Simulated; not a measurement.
# Mo_Si (+2) in a 126-atom cell of Si3N4 (P6_3/m)

Aim: the structure, spin and electronic states of Mo_Si in Si3N4 (P6_3/m) with charge +2. The model is a cell of 126 host atoms with 1 Si taken out and 1 Mo put in.

Program: an electronic-structure code. Level of theory: plane-wave PAW DFT, PBEsol; relaxation and single points of a defect supercell at fixed charge in a uniform background. Results are calculated unless marked as measured.

## (1) Starting point

The cell holds 126 atoms: 53 Si, 72 N and 1 Mo. Its edges and angles: a = 13.206 Å, b = 13.206 Å, c = 8.731 Å, α = 90.0°, β = 90.0°, γ = 120.0°. It derives from Si3N4 (space group P6_3/m). Nearest the centre at fractional (0.353, 0.473, 0.583): Mo44 at 0.00 Å, N62 at 1.73 Å, N113 at 1.74 Å, N71 at 1.74 Å, N67 at 1.74 Å, Si86 at 2.91 Å, Si2 at 2.91 Å, Si56 at 3.00 Å. The cell carries charge +2.

Screening for the image-charge correction: ε∞ = (4.29, 4.29, 4.37), ε0 = (8.29, 8.29, 8.25), from a response run on this crystal (DFPT, PBEsol) at that run's own cell.

The cell's shortest repeat is 8.7 Å.

Spin is on, and the cell's moment is fixed at 2 μB.

## (2) Relaxation, PBEsol

Random displacements of about 0.05 Å break the site symmetry at the start, so that the relaxation can reach a distorted minimum if there is one. Forces are taken at one point at (¼, ¼, ¼). The cell holds 2 electrons fewer than the neutral one, with a uniform background that keeps it neutral on the whole. The moment is locked at 2 μB to get this spin state; other moments, where tried, are runs of their own.

qp2_M2.relax/input.yaml

```yaml
crystal:
  lattice:
    - [11.43668588, 6.60297367, 0.0]
    - [-11.43668588, 6.60297367, 0.0]
    - [0.0, 0.0, 8.73076733]
  atoms:
    - { symbol: Si, position: [0.01950046, 0.80655545, 0.25] }
    - { symbol: Si, position: [0.3528338, 0.47322211, 0.25] }
    - { symbol: Si, position: [0.68616713, 0.13988878, 0.25] }
    - { symbol: Si, position: [0.21294502, 0.01950046, 0.08333333] }
    - { symbol: Si, position: [0.54627835, 0.68616713, 0.08333333] }
    - { symbol: Si, position: [0.87961168, 0.3528338, 0.08333333] }
    - { symbol: Si, position: [0.13988878, 0.45372165, 0.08333333] }
    - { symbol: Si, position: [0.47322211, 0.12038832, 0.08333333] }
    - { symbol: Si, position: [0.80655545, 0.78705498, 0.08333333] }
    - { symbol: Si, position: [0.19344455, 0.21294502, 0.25] }
    - { symbol: Si, position: [0.52677789, 0.87961168, 0.25] }
    - { symbol: Si, position: [0.86011122, 0.54627835, 0.25] }
    - { symbol: Si, position: [0.12038832, 0.6471662, 0.25] }
    - { symbol: Si, position: [0.45372165, 0.31383287, 0.25] }
    - { symbol: Si, position: [0.78705498, 0.98049954, 0.25] }
    - { symbol: Si, position: [0.31383287, 0.86011122, 0.08333333] }
    - { symbol: Si, position: [0.6471662, 0.52677789, 0.08333333] }
    - { symbol: Si, position: [0.98049954, 0.19344455, 0.08333333] }
    - { symbol: "N", position: [0.0, 0.66666667, 0.25] }
    - { symbol: "N", position: [0.33333333, 0.33333333, 0.25] }
    - { symbol: "N", position: [0.66666667, 0.0, 0.25] }
    - { symbol: "N", position: [0.0, 0.33333333, 0.08333333] }
    - { symbol: "N", position: [0.33333333, 0.0, 0.08333333] }
    - { symbol: "N", position: [0.66666667, 0.66666667, 0.08333333] }
    - { symbol: "N", position: [0.21345843, 0.45653274, 0.25] }
    - { symbol: "N", position: [0.54679176, 0.12319941, 0.25] }
    - { symbol: "N", position: [0.8801251, 0.78986608, 0.25] }
    - { symbol: "N", position: [0.09025902, 0.8801251, 0.08333333] }
    - { symbol: "N", position: [0.42359235, 0.54679176, 0.08333333] }
    - { symbol: "N", position: [0.75692569, 0.21345843, 0.08333333] }
    - { symbol: "N", position: [0.12319941, 0.57640765, 0.08333333] }
    - { symbol: "N", position: [0.45653274, 0.24307431, 0.08333333] }
    - { symbol: "N", position: [0.78986608, 0.90974098, 0.08333333] }
    - { symbol: "N", position: [0.21013392, 0.09025902, 0.25] }
    - { symbol: "N", position: [0.54346726, 0.75692569, 0.25] }
    - { symbol: "N", position: [0.87680059, 0.42359235, 0.25] }
    - { symbol: "N", position: [0.1198749, 0.21013392, 0.08333333] }
    - { symbol: "N", position: [0.45320824, 0.87680059, 0.08333333] }
    - { symbol: "N", position: [0.78654157, 0.54346726, 0.08333333] }
    - { symbol: "N", position: [0.24307431, 0.78654157, 0.25] }
    - { symbol: "N", position: [0.57640765, 0.45320824, 0.25] }
    - { symbol: "N", position: [0.90974098, 0.1198749, 0.25] }
    - { symbol: Si, position: [0.01950046, 0.80655545, 0.58333333] }
    - { symbol: Mo, position: [0.3528338, 0.47322211, 0.58333333], spin: 2.0 }
    - { symbol: Si, position: [0.68616713, 0.13988878, 0.58333333] }
    - { symbol: Si, position: [0.21294502, 0.01950046, 0.41666667] }
    - { symbol: Si, position: [0.54627835, 0.68616713, 0.41666667] }
    - { symbol: Si, position: [0.87961168, 0.3528338, 0.41666667] }
    - { symbol: Si, position: [0.13988878, 0.45372165, 0.41666667] }
    - { symbol: Si, position: [0.47322211, 0.12038832, 0.41666667] }
    - { symbol: Si, position: [0.80655545, 0.78705498, 0.41666667] }
    - { symbol: Si, position: [0.19344455, 0.21294502, 0.58333333] }
    - { symbol: Si, position: [0.52677789, 0.87961168, 0.58333333] }
    - { symbol: Si, position: [0.86011122, 0.54627835, 0.58333333] }
    - { symbol: Si, position: [0.12038832, 0.6471662, 0.58333333] }
    - { symbol: Si, position: [0.45372165, 0.31383287, 0.58333333] }
    - { symbol: Si, position: [0.78705498, 0.98049954, 0.58333333] }
    - { symbol: Si, position: [0.31383287, 0.86011122, 0.41666667] }
    - { symbol: Si, position: [0.6471662, 0.52677789, 0.41666667] }
    - { symbol: Si, position: [0.98049954, 0.19344455, 0.41666667] }
    - { symbol: "N", position: [0.0, 0.66666667, 0.58333333] }
    - { symbol: "N", position: [0.33333333, 0.33333333, 0.58333333] }
    - { symbol: "N", position: [0.66666667, 0.0, 0.58333333] }
    - { symbol: "N", position: [0.0, 0.33333333, 0.41666667] }
    - { symbol: "N", position: [0.33333333, 0.0, 0.41666667] }
    - { symbol: "N", position: [0.66666667, 0.66666667, 0.41666667] }
    - { symbol: "N", position: [0.21345843, 0.45653274, 0.58333333] }
    - { symbol: "N", position: [0.54679176, 0.12319941, 0.58333333] }
    - { symbol: "N", position: [0.8801251, 0.78986608, 0.58333333] }
    - { symbol: "N", position: [0.09025902, 0.8801251, 0.41666667] }
    - { symbol: "N", position: [0.42359235, 0.54679176, 0.41666667] }
    - { symbol: "N", position: [0.75692569, 0.21345843, 0.41666667] }
    - { symbol: "N", position: [0.12319941, 0.57640765, 0.41666667] }
    - { symbol: "N", position: [0.45653274, 0.24307431, 0.41666667] }
    - { symbol: "N", position: [0.78986608, 0.90974098, 0.41666667] }
    - { symbol: "N", position: [0.21013392, 0.09025902, 0.58333333] }
    - { symbol: "N", position: [0.54346726, 0.75692569, 0.58333333] }
    - { symbol: "N", position: [0.87680059, 0.42359235, 0.58333333] }
    - { symbol: "N", position: [0.1198749, 0.21013392, 0.41666667] }
    - { symbol: "N", position: [0.45320824, 0.87680059, 0.41666667] }
    - { symbol: "N", position: [0.78654157, 0.54346726, 0.41666667] }
    - { symbol: "N", position: [0.24307431, 0.78654157, 0.58333333] }
    - { symbol: "N", position: [0.57640765, 0.45320824, 0.58333333] }
    - { symbol: "N", position: [0.90974098, 0.1198749, 0.58333333] }
    - { symbol: Si, position: [0.01950046, 0.80655545, 0.91666667] }
    - { symbol: Si, position: [0.3528338, 0.47322211, 0.91666667] }
    - { symbol: Si, position: [0.68616713, 0.13988878, 0.91666667] }
    - { symbol: Si, position: [0.21294502, 0.01950046, 0.75] }
    - { symbol: Si, position: [0.54627835, 0.68616713, 0.75] }
    - { symbol: Si, position: [0.87961168, 0.3528338, 0.75] }
    - { symbol: Si, position: [0.13988878, 0.45372165, 0.75] }
    - { symbol: Si, position: [0.47322211, 0.12038832, 0.75] }
    - { symbol: Si, position: [0.80655545, 0.78705498, 0.75] }
    - { symbol: Si, position: [0.19344455, 0.21294502, 0.91666667] }
    - { symbol: Si, position: [0.52677789, 0.87961168, 0.91666667] }
    - { symbol: Si, position: [0.86011122, 0.54627835, 0.91666667] }
    - { symbol: Si, position: [0.12038832, 0.6471662, 0.91666667] }
    - { symbol: Si, position: [0.45372165, 0.31383287, 0.91666667] }
    - { symbol: Si, position: [0.78705498, 0.98049954, 0.91666667] }
    - { symbol: Si, position: [0.31383287, 0.86011122, 0.75] }
    - { symbol: Si, position: [0.6471662, 0.52677789, 0.75] }
    - { symbol: Si, position: [0.98049954, 0.19344455, 0.75] }
    - { symbol: "N", position: [0.0, 0.66666667, 0.91666667] }
    - { symbol: "N", position: [0.33333333, 0.33333333, 0.91666667] }
    - { symbol: "N", position: [0.66666667, 0.0, 0.91666667] }
    - { symbol: "N", position: [0.0, 0.33333333, 0.75] }
    - { symbol: "N", position: [0.33333333, 0.0, 0.75] }
    - { symbol: "N", position: [0.66666667, 0.66666667, 0.75] }
    - { symbol: "N", position: [0.21345843, 0.45653274, 0.91666667] }
    - { symbol: "N", position: [0.54679176, 0.12319941, 0.91666667] }
    - { symbol: "N", position: [0.8801251, 0.78986608, 0.91666667] }
    - { symbol: "N", position: [0.09025902, 0.8801251, 0.75] }
    - { symbol: "N", position: [0.42359235, 0.54679176, 0.75] }
    - { symbol: "N", position: [0.75692569, 0.21345843, 0.75] }
    - { symbol: "N", position: [0.12319941, 0.57640765, 0.75] }
    - { symbol: "N", position: [0.45653274, 0.24307431, 0.75] }
    - { symbol: "N", position: [0.78986608, 0.90974098, 0.75] }
    - { symbol: "N", position: [0.21013392, 0.09025902, 0.91666667] }
    - { symbol: "N", position: [0.54346726, 0.75692569, 0.91666667] }
    - { symbol: "N", position: [0.87680059, 0.42359235, 0.91666667] }
    - { symbol: "N", position: [0.1198749, 0.21013392, 0.75] }
    - { symbol: "N", position: [0.45320824, 0.87680059, 0.75] }
    - { symbol: "N", position: [0.78654157, 0.54346726, 0.75] }
    - { symbol: "N", position: [0.24307431, 0.78654157, 0.91666667] }
    - { symbol: "N", position: [0.57640765, 0.45320824, 0.91666667] }
    - { symbol: "N", position: [0.90974098, 0.1198749, 0.91666667] }
  host:
    repeats: [1, 1, 3]
    atoms:
      - { symbol: Si, position: [0.01950046, 0.80655545, 0.75] }
      - { symbol: Si, position: [0.3528338, 0.47322211, 0.75] }
      # ... 40 more atoms of the perfect host
total_charge: 2
basis:
  ecutwfc: 420
  xc_grid: 2
hamiltonian:
  xc: pbesol
  pseudopotentials: { kind: paw, paw: { folder: soft_1 }, xc_functional: pbe }
kpoints:
  mp_grid: { grid: [1, 1, 1], shift: [0.25, 0.25, 0.25] }
magnetization:
  spin_polarized: true
  initial_magnetization: 2
  spin_locking: { lock_magnetization: hard }
scf:
  occupations: { method: fixed }
  max_iter: 80
output:
  forces: true
  charged_corrections:
    epsilon: [4.29, 4.29, 4.37]
    static_epsilon: [8.29, 8.29, 8.25]
    defect_position: [0.352834, 0.473222, 0.583333]
relax:
  f_tol: 0.02
  max_steps: 80
  random_displacement: { amplitude: 0.05, seed: 1937 }
checkpoint:
  write: "../qp2_M2.relax.run"
  compress: false
  write_wavefunctions: true
  write_every: 100000
```

Command:

```console
$ dft run input.yaml --threads 4 --pin off --max-ram 15073MiB --backend cpu --events-out ev --progress --plain --runs-dir out
```

Numbers of over 12 decimals in the logs are rounded to 6 here.

The log of the run:

```text
[... repeated set-up lines and file paths are left out, and long positions are rounded to six places ...]
Engine: dft, x86_64-unknown-linux-gnu
Pseudopotentials: kind: paw
Pseudopotential: Si, paw, valence charge 4, recommended cutoff 420 eV (normal), soft_1/Si.paw
Pseudopotential: N, paw, valence charge 5, recommended cutoff 420 eV (normal), soft_1/N.paw
Pseudopotential: Mo, paw, valence charge 14, recommended cutoff 420 eV (normal), soft_1/Mo.paw
Functional definition: PBEsol
  exchange = pbesol_x
  correlation = pbesol_c
Crystal: 126 atoms, lattice volume = 1318.628 Å³
Basis set: ecut = 420 eV, 25805 PW (Γ), exchange–correlation on 180×180×120 points (8 copies of the dense FFT grid, shifted against one another)
Bands: 419, of which v1, the nominal top of the filled ones, is band 292 counted from 1 (291 counted from 0)
Symmetry: 1 space group operations
k-points: 1
Non-local potential: Si, projectors of the file, l = 0: 2, l = 1: 2, l = 2: 1
Non-local potential: N, projectors of the file, l = 0: 2, l = 1: 2, l = 2: 1
Non-local potential: Mo, projectors of the file, l = 0: 3, l = 1: 2, l = 2: 2, l = 3: 1
PAW form: soft (Blöchl's): semilocal exchange-correlation on the pseudo side does not see the compensation charge
PAW frozen core: Si, regenerated for the run's functional, and the local potential with it (the file was generated under x = pbe(κ = 0.804, μ = 0.219515), c = pbe(β = 0.066725))
PAW frozen core: N, regenerated for the run's functional, and the local potential with it (the file was generated under x = pbe(κ = 0.804, μ = 0.219515), c = pbe(β = 0.066725))
PAW frozen core: Mo, regenerated for the run's functional, and the local potential with it (the file was generated under x = pbe(κ = 0.804, μ = 0.219515), c = pbe(β = 0.066725))
PAW one-centre angular grid: Si, 110 points (default); XC on 64 Gauss nodes
PAW one-centre angular grid: N, 110 points (default); XC on 64 Gauss nodes
PAW one-centre angular grid: Mo, 590 points (default); XC on 64 Gauss nodes
Initial density: superposition of atomic densities (chi_scale 0.1, normalization cell, long waves kept (reshape's long-wave potential 0.08 eV rms))
Starting moments: Σ|m| = 2 μB on 1 of 126 sites
Initial wavefunctions: pseudopotential atomic-orbital guess
Functional: x = pbesol(κ = 0.804, μ = 0.123457), c = pbesol(β = 0.046)
SCF iter   1: F=—  HF=-65347.428631 eV  |F-HF|=—  |Δ(HF+E_count)|=         —  Δρ=7.76e-2 (↑7.76e-2 ↓7.56e-2)  dr2=3.20e2  dr2_m=9.68e-1  M=2.000 μB ∫|m|=2.131 μB  β_m=0.30  ethr=3.10e-3  ⟨swp⟩=6.0  Hψ=3312  notcnv=0  defer=247
preconditioner: auto → Resta (q_TF=auto, 2.382 Å⁻¹)  ε∞=3.6  [insulator: Δε(μ)=0.038 eV  Ē_g=15.287 eV  n_scr=282 (ndim 8)  ℏωp=24.5 eV  f_vac=0.010  ε∞_Penn≈3.6]
spin=Collinear: Resta preconditioning applied to the charge; magnetization (m = ρ↑ − ρ↓) channel mixes plain (no charge-response kernel on spin).
SCF iter   2: F=—  HF=-65269.848437 eV  |F-HF|=—  |Δ(HF+E_count)|=    7.76e1  Δρ=3.93e-2 (↑3.93e-2 ↓3.86e-2)  dr2=7.97e1  dr2_m=4.76e-1  M=2.000 μB ∫|m|=2.147 μB  β_m=0.44  ethr=3.10e-3  ⟨swp⟩=3.0  Hψ=1444  notcnv=0  defer=250
SCF iter   3: F=—  HF=-65247.358383 eV  |F-HF|=—  |Δ(HF+E_count)|=    2.25e1  Δρ=1.50e-2 (↑1.44e-2 ↓1.50e-2)  dr2=6.04e0  dr2_m=1.16e-1  M=2.000 μB ∫|m|=2.170 μB  β_m=0.66  ethr=3.10e-3  ⟨swp⟩=3.0  Hψ=1301  notcnv=0  defer=250
SCF iter   4: F=—  HF=-65247.128298 eV  |F-HF|=—  |Δ(HF+E_count)|=   2.30e-1  Δρ=1.07e-2 (↑4.85e-3 ↓1.07e-2)  dr2=5.24e0  dr2_m=1.84e-1  M=2.000 μB ∫|m|=2.241 μB  β_m=0.53  ethr=1.04e-3  ⟨swp⟩=2.5  Hψ=1291  notcnv=0  defer=249
SCF iter   5: F=—  HF=-65246.464822 eV  |F-HF|=—  |Δ(HF+E_count)|=   6.63e-1  Δρ=4.59e-3 (↑1.60e-3 ↓4.59e-3)  dr2=8.27e-1  dr2_m=4.33e-2  M=2.000 μB ∫|m|=2.177 μB  β_m=0.49  ethr=8.97e-4  ⟨swp⟩=2.5  Hψ=972  notcnv=0  defer=249
[...]
NSCF: frozen V_eff on 1 k-points
[...]
SCF converged after 5 iterations
Magnetization: 2.0000 μB (293.0000 up, 291.0000 down)
Absolute magnetization: 2.1635 μB (∫|ρ↑−ρ↓|, with the PAW one-centre terms)
Spin contamination: 0.0037 ħ² per cell (⟨S²⟩ above its minimum at these occupations)
Per-site moments (μB) at R_I (Å): [(-0.000101819, 0.715111), (0.00427659, 0.705160), (-7.372976581296347e-5, 0.714376), [... 123 left out ...]
Free energy (F): -65253.690667 eV
Harris-Foulkes:  -65253.690667 eV  (|F-HF|=5.38e-9)
Internal energy: -65253.690667 eV  (E = F + TS)
E sigma→0 (E₀):  -65253.690667 eV
Fermi energy:    8.673758 (↑ 9.317180, ↓ 7.969486) eV
--- Per-component energies (eV) ---
  E_band       = 290.565521
  E_kinetic    = 12300.789235
  E_local      = -19980.678049  (includes V_loc(G=0)·N_el)
  E_nonlocal   = 3799.390420
  E_hartree    = 7101.081877
  E_xc         = -7472.317831
  E_vxc        = -8275.621715  (∫ρ·V_xc dr)
  E_paw        = -38449.741053  (= ΣΔE_a)
  E_vpaw       = -1755.542954  (= ΣTr[D̂ρ^β])
  E_aug_tail   = 0.064546  (compensation charges beyond the density's cutoff)
  E_ewald      = -22556.184943
  E_core_change = 3.905132  (= ΣΔE_core)
  E_smearing   = -0.000000  (= −TS)
  E_closure    = 0.000000  (closes the sum)
  E_deformation_potential = 32.857030  (in the stress; not in F)
  Σ components = -65253.690667   (vs F -65253.690667, Δ=0.00e0)
--- Forces (eV/Å), atoms counted from 1 ---
  atom   1  Si    -0.00085610     0.00082847     0.00016749
  atom   2  Si    -0.00018283    -0.00274093    -0.00037206
  [... 41 atoms left out ...]
  atom  44  Mo     0.00029804    -0.00800589    -0.00035469
  [... 7 atoms left out ...]
  atom  52  Si     0.00154956     0.00131150     0.00006004
  [... 3 atoms left out ...]
  atom  56  Si    -0.00199097    -0.00024376     0.00075853
  [... 5 atoms left out ...]
  atom  62  N     -0.00455108     0.00168398     0.00020300
  [... 4 atoms left out ...]
  atom  67  N      0.00665366     0.00824856    -0.00107397
  [... 3 atoms left out ...]
  atom  71  N      0.00068362    -0.00500681     0.00192353
  [... 14 atoms left out ...]
  atom  86  Si     0.00109067    -0.00193443     0.00089863
  [... 2 atoms left out ...]
  atom  89  Si    -0.00490856     0.00204913     0.00063388
  [... 23 atoms left out ...]
  atom 113  N      0.00200926    -0.00427229    -0.00201657
  [... 13 atoms left out ...]
  max |Σ_I F_I| component: 1.33e-5 eV/Å
--- Charged-cell corrections in eV (Makov–Payne, q = +2.000 e, ε = [8.290, 8.290, 8.250]) ---
  F (periodic)     = -65253.690667  (uncorrected; the corrections below are reported, never added to it)
  E_corr1          = +0.873158  (monopole, q²α_M/2ε̄L, of the cell on which ε is isotropic)
  F Makov-Payne    = -65252.817509  (F + E_corr1; no measured alignment; for a localised charge, not one spread in a band: unchecked)
  no potential alignment in this run, which stands beside a crystal: run the host's input off dft write-host-input, and read the two finished runs by dft place-levels (neither reads a slab, a wire or a sheet, whose cell leaves a vacuum)
--- Band table (eV) ---
  k-point 0 ↑: bands = ["-53.1908", "-27.6669", "-27.4381", "-27.3851", [... 411 left out ...] "17.2636", "17.2848", "17.3108", "17.3240"]
  k-point 0 ↓: bands = ["-52.7058", "-27.3376", "-27.0064", "-26.5842", [... 411 left out ...] "17.2726", "17.2938", "17.3197", "17.3336"]
--- Relaxed structure (9 steps of the walk, 9 accepted, 0 SCFs on fresh bases) ---
  F+E_penalty+E_count = -65253.69066670 eV   max|allowed force component| = 8.249e-3 eV/Å
  atoms:
    - { symbol: Si, position: [0.019196, 0.806084, 0.249004] }
    - { symbol: Si, position: [0.350716, 0.471389, 0.242492] }
    [... 41 atoms left out ...]
    - { symbol: Mo, position: [0.366199, 0.478220, 0.583014] }
    [... 7 atoms left out ...]
    - { symbol: Si, position: [0.187952, 0.205298, 0.582847] }
    [... 3 atoms left out ...]
    - { symbol: Si, position: [0.457093, 0.309828, 0.582845] }
    [... 5 atoms left out ...]
    - { symbol: N, position: [0.331864, 0.321215, 0.583001] }
    [... 4 atoms left out ...]
    - { symbol: N, position: [0.211354, 0.459285, 0.583175] }
    [... 3 atoms left out ...]
    - { symbol: N, position: [0.431133, 0.553343, 0.397742] }
    [... 14 atoms left out ...]
    - { symbol: Si, position: [0.350719, 0.471351, 0.923634] }
    [... 2 atoms left out ...]
    - { symbol: Si, position: [0.553744, 0.693975, 0.753090] }
    [... 23 atoms left out ...]
    - { symbol: N, position: [0.431153, 0.553279, 0.768327] }
    [... 13 atoms left out ...]
```

It took 12 min on 4 threads of Intel Xeon Platinum 8259CL at 2.50GHz (Skylake/Cascade Lake), shared host; peak memory 5.7 GiB; 43 min of CPU time.

The steps of the relaxation:

```tsv
step	energy less that of the first step (eV)	largest force component (eV/Å)
1	0.0000	8.7167
2	-5.1515	2.3780
3	-7.2413	0.3167
4	-7.2439	0.7377
5	-7.2672	0.1241
6	-7.2688	0.0801
7	-7.2694	0.0590
8	-7.2697	0.0083
9	-7.2697	0.0082
```

The atoms that moved most (Å, from the sites as typed, ahead of the random displacement, the mean shift of all atoms taken out):

```tsv
atom	dx	dy	dz	length
N113	0.012	0.093	0.164	0.188
N71	0.011	0.093	-0.162	0.187
Mo44	0.096	0.121	0.001	0.155
N62	0.122	-0.090	0.001	0.151
N83	-0.132	-0.025	-0.001	0.135
Si89	-0.004	0.101	0.031	0.105
Si47	-0.004	0.101	-0.029	0.105
Si52	0.025	-0.087	-0.001	0.090
```

The largest force component ends at 0.0082 eV/Å, within the tolerance of 0.02 eV/Å. The energy fell by 7.27 eV, counted from the randomly displaced start.

Neighbours of Mo44 at the end:

```tsv
atom	distance (Å)
N71	1.867
N113	1.867
N62	1.888
N67	1.932
N83	2.824
Si2	2.978
Si86	2.979
Si56	3.009
Si47	3.066
Si89	3.066
```

[end of part 1 of 2]

[Logs are printed without paths, hosts, clocks, repeated set-up lines and the standing remarks that a program may print on its own settings, such as how far it seeks lower states.]

[Hosts, paths, dates, database ids (printed as entryN), source tags and the programs' standing remarks are cut or masked in the printed files.]

[A defect's name tells the site on which it was built; relaxed atoms can leave that site.]

[For some hosts the program warned that the k-mesh of the response run may be too coarse for force constants and the static dielectric constant; such warnings are not shown here.]
